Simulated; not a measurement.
**InBiSe2S (model structure): second-harmonic generation and kin**

Aim: the second-order susceptibility of InBiSe2S (model structure), which has no centre of inversion. The cell was made here by substitution or stacking, whether or not such a phase is known.

Calculated with an electronic-structure code; DFT, PBE, plane-wave PAW, default files, scalar-relativistic, independent-particle optical response without local fields.

This is a report of a sequence of runs, with most program output left out.

### 1. The starting structure

The cell holds 5 atoms: 1 Bi, 1 In, 2 Se and 1 S. Cell: a = 4.035 Å, b = 4.035 Å, c = 36.934 Å, α = 90.0°, β = 90.0°, γ = 60.0°. The Se of the upper face replaced by S in a single layer of InBiSe3. Vacuum lies along c. The height across the vacuum is the one that the program set for its solve, not the one typed.

### 2. Relaxation

The structure was built or cut out here, so it is relaxed before any spectrum is computed.

This step: DFT, PBE, plane-wave PAW, default files, scalar-relativistic, relaxation.

Contents of input.yaml:

```yaml
crystal:
  lattice:
    - [4.03499268, 0.0, 0.0]
    - [2.01749635, 3.49440617, 0.0]
    - [0.0, 0.0, 22.70622217]
  atoms:
    - { symbol: Bi, position: [0.33333333, 0.33333333, 0.42395942] }
    - { symbol: In, position: [0.66666667, 0.66666667, 0.58838353] }
    - { symbol: Se, position: [0.0, 0.0, 0.51001879] }
    - { symbol: Se, position: [0.66666667, 0.66666667, 0.3553934] }
    - { symbol: S, position: [0.33333333, 0.33333333, 0.6446066] }
  periodic: [true, true, false]
kpoints:
  mp_grid: { grid: [8, 8, 1] }
scf:
  occupations: { method: fermi_dirac, width: 0.05 }
hamiltonian:
  xc: pbe
  pseudopotentials: { kind: paw }
output:
  forces: true
  stress: true
relax:
  f_tol: 0.02
  max_steps: 50
  cell: {}
```

Command:

```bash
> dft run input.yaml --threads 4 --pin off --max-ram 8192MiB --backend cpu --events-out ev --progress --plain --runs-dir out
```

Wall time 28 s (4 threads of Arm Neoverse V2, shared host); peak memory 0.9 GiB; 1.8 min of CPU time.

With the open boundary the program solves in a cell lengthened to 36.9 Å along the normal; volumes below are of that cell.

Relaxation path:

| step | energy less that of the first step (eV) | largest force component (eV/Å) | volume (Å³) |
| --- | --- | --- | --- |
| 1 | 0.0000 | 0.9018 | 520.76 |
| 2 | 0.0257 | 0.7857 | 525.22 |
| 3 | -0.0832 | 0.0434 | 523.53 |
| 4 | -0.0839 | 0.0114 | 521.56 |
| 5 | -0.0840 | 0.0048 | 521.23 |
| 6* | -0.0840 | 0.0048 | 521.23 |

Relaxation steps marked * repeat the geometry before them on a plane-wave basis chosen anew for their cell, so energy and pressure can jump there. Relaxation step 2 was tried and not accepted.

The run keeps the 6 symmetry operations that it works with, so distortions that break them were not tested.

| cell as run | before | after | change |
| --- | --- | --- | --- |
| a (Å) | 4.035 | 4.037 | +0.0 % |
| b (Å) | 4.035 | 4.037 | +0.0 % |

The atoms that moved most (Å, along periodic axes as changes of fractional coordinates times the final cell, across vacuum about the mean position):

| atom | dx | dy | dz | length |
| --- | --- | --- | --- | --- |
| In2 | 0.000 | 0.000 | 0.102 | 0.102 |
| Se4 | 0.000 | 0.000 | -0.096 | 0.096 |
| Se3 | 0.000 | 0.000 | 0.045 | 0.045 |
| S5 | 0.000 | 0.000 | -0.028 | 0.028 |
| Bi1 | 0.000 | 0.000 | -0.021 | 0.021 |

The relaxation ends with a largest force component of 0.0048 eV/Å.

### 3. Ground state and bands

First the ground state: is it a metal or has it a gap?

This step: DFT, PBE, plane-wave PAW, default files, scalar-relativistic, ground state.

Contents of input.yaml:

```yaml
crystal:
  lattice:
    - [4.0367982078, -5.8e-09, 0.0]
    - [2.0183991089, 3.495969795, 0.0]
    - [0.0, 0.0, 36.9338783474]
  atoms:
    - { symbol: Bi, position: [0.3333333333, 0.3333333333, 0.2600648435] }
    - { symbol: In, position: [0.6666666667, 0.6666666667, 0.3644752193] }
    - { symbol: Se, position: [0.0, 0.0, 0.3147544965] }
    - { symbol: Se, position: [0.6666666667, 0.6666666667, 0.2158815799] }
    - { symbol: S, position: [0.3333333333, 0.3333333333, 0.3955222609] }
  periodic: [true, true, false]
kpoints:
  mp_grid: { grid: [8, 8, 1] }
  band_path:
    path:
      - [0.0, 0.0, 0.0]
      - [0.0, -0.5, 0.0]
      - [0.33333333, -0.33333333, 0.0]
      - [0.0, 0.0, 0.0]
    npoints: 20
scf:
  occupations: { method: fermi_dirac, width: 0.05 }
  n_extra_bands: 9
hamiltonian:
  xc: pbe
  pseudopotentials: { kind: paw }
output:
  forces: true
  stress: true
  populations: true
  write_bands: true
  write_density: true
  write_potential: true
  elf: true
  volumetric_format: npy
```

Elapsed: 19 s, on 4 threads; peak memory 1.4 GiB; 76 s of CPU time.

Numbers from this step:

```
free energy                  : -29836.7809 eV
Fermi energy                 : -5.424 eV
gap by band count            : 1.149 eV
electrons                    : 66
symmetry operations          : 6
gap on the path              : 1.108 eV
least direct gap on the path : 1.493 eV
```

There is a gap, 1.11 eV on the path.

### 4. Spectrum

The spectrum is a sum over vertical transitions between filled and empty bands at the fixed density, so many empty bands are needed.

This step: DFT, PBE, plane-wave PAW, default files, scalar-relativistic, independent-particle optical response without local fields.

input.yaml, the sections that differ from step 3:

```yaml
kpoints:
  mp_grid: { grid: [8, 8, 1] }
scf:
  occupations: { method: fixed }
output:
  optics:
    e_range: [0, 12]
    de: 0.05
    sigma: 0.05
    nscf_kmesh: { grid: [12, 12, 1] }
    bands: { spectra_wanted_up_to: 12 }
# crystal, hamiltonian: as in step 3
```

It took 1.8 min on 4 threads; peak memory 1.7 GiB; 6.7 min of CPU time.

Read-outs, printed or worked out from the files:

| Quantity | Value |
| --- | --- |
| static polarisability along x | 10.35 Å |
| onset (0.5 % absorbance, or the direct gap if higher) | 1.560 eV |
| strongest absorbance peak | 3.297 eV |
| peak absorbance | 30.89 % |
| least direct gap on the mesh | 1.493 eV |
| bands summed | 94 |
| spectra valid up to | 18.30 eV |
| program's estimate of the k-sum error in Im epsilon | 0.08 % |
| electrons in the f-sum | 29.67 |

The absorbance of the free sheet, E ∥ x or y has structure finer than the step of the table below, so its rows give means over 0.25 eV, whole bins alone (the curve runs from 0 to 12 eV). Peaks (eV: height): 2.100: 22.8, 3.050: 28.1, 3.300: 30.9, 4.500: 21.5, 5.550: 13.4, 7.700: 18.7.

Table of absorbance of the free sheet, E ∥ x or y by photon energy; means over each step:

photon energy (eV), absorbance of the free sheet, E ∥ x or y (%) and a bar:
```
     1.25        0.0 
     1.50        0.6 #
     1.75        6.6 #######
     2.00       16.5 ##################
     2.25       17.8 ###################
     2.50       12.2 #############
     2.75       14.3 ###############
     3.00       23.6 #########################
     3.25       28.2 ##############################
     3.50       27.5 #############################
     3.75       23.3 #########################
     4.00       20.4 ######################
     4.25       15.3 ################
     4.50       19.2 ####################
     4.75       13.5 ##############
     5.00       10.9 ############
     5.25        7.7 ########
     5.50       11.0 ############
     5.75       12.1 #############
     6.00       10.5 ###########
     6.25       11.3 ############
     6.50       10.7 ###########
     6.75       11.2 ############
     7.00       10.6 ###########
     7.25       14.6 ################
     7.50       15.2 ################
     7.75       18.0 ###################
     8.00       15.4 ################
     8.25       15.4 ################
     8.50       11.7 ############
     8.75       10.4 ###########
     9.00       10.7 ###########
     9.25       10.5 ###########
     9.50        9.3 ##########
     9.75        8.5 #########
    10.00        7.9 ########
    10.25        7.4 ########
    10.50        6.7 #######
    10.75        7.8 ########
    11.00        6.9 #######
    11.25        7.1 ########
    11.50        6.7 #######
    11.75        6.7 #######
```

### 5. Second-order susceptibility

The static χ(2) follows from first-order wave functions by the 2n+1 theorem, local fields included.

This step: DFT, PBE, plane-wave PAW, default files, scalar-relativistic, static second-order response by perturbation theory.

Edit input.yaml of step 4 so:

```diff
@@ -19,8 +19,3 @@
   pseudopotentials: { kind: paw }
-output:
-  optics:
-    e_range: [0, 12]
-    de: 0.05
-    sigma: 0.05
-    nscf_kmesh: { grid: [12, 12, 1] }
-    bands: { spectra_wanted_up_to: 12 }
+dielectric:
+  raman: true
```

Elapsed: 18 min, on 4 threads; peak memory 3.7 GiB.

Numbers from this step:

```
largest chi(2) component at low energy : 154.6 nm pm/V
```

Static second-order susceptibility; symmetry ties some of these components together, cell value times cell height. Chi2, by row:

| component | χ(2) (nm·pm/V) |
| --- | --- |
| xxy | 154.6 |
| xxz | -9.06 |
| yyy | -154.6 |
| yyz | -9.06 |

### 6. Summary of results

* gap on the path: 1.11 eV
* least direct gap on the path: 1.49 eV
* static polarisability along x: 10.3 Å
* onset (0.5 % absorbance, or the direct gap if higher): 1.56 eV
* strongest absorbance peak: 3.30 eV
* peak absorbance: 30.9 %
* largest chi(2) component at low energy (second-order susceptibility): 155 nm pm/V

In words: The largest component at low energy is 155 nm pm/V. In the base spectrum excitons and phonon-assisted transitions are missing, and so are local fields; PBE gaps are as a rule too small, which pulls the onset down and the polarisability up, while the missing spin-orbit coupling works the other way with such heavy atoms. In the base run ε includes the program's bounded estimate of what the bands above those summed add. Spin-orbit coupling is left out although heavy atoms are present. In the base run the cell is 36.9 Å high, and the in-plane polarisability is (ε − 1) times that height over 4π; a run in another cell uses its own height.

[Logs are printed without paths, hosts, clocks, repeated set-up lines and the standing remarks that a program may print on its own settings, such as how far it seeks lower states.]

[Hosts, paths, dates, database ids (printed as entryN), source tags and the programs' standing remarks are cut or masked in the printed files.]
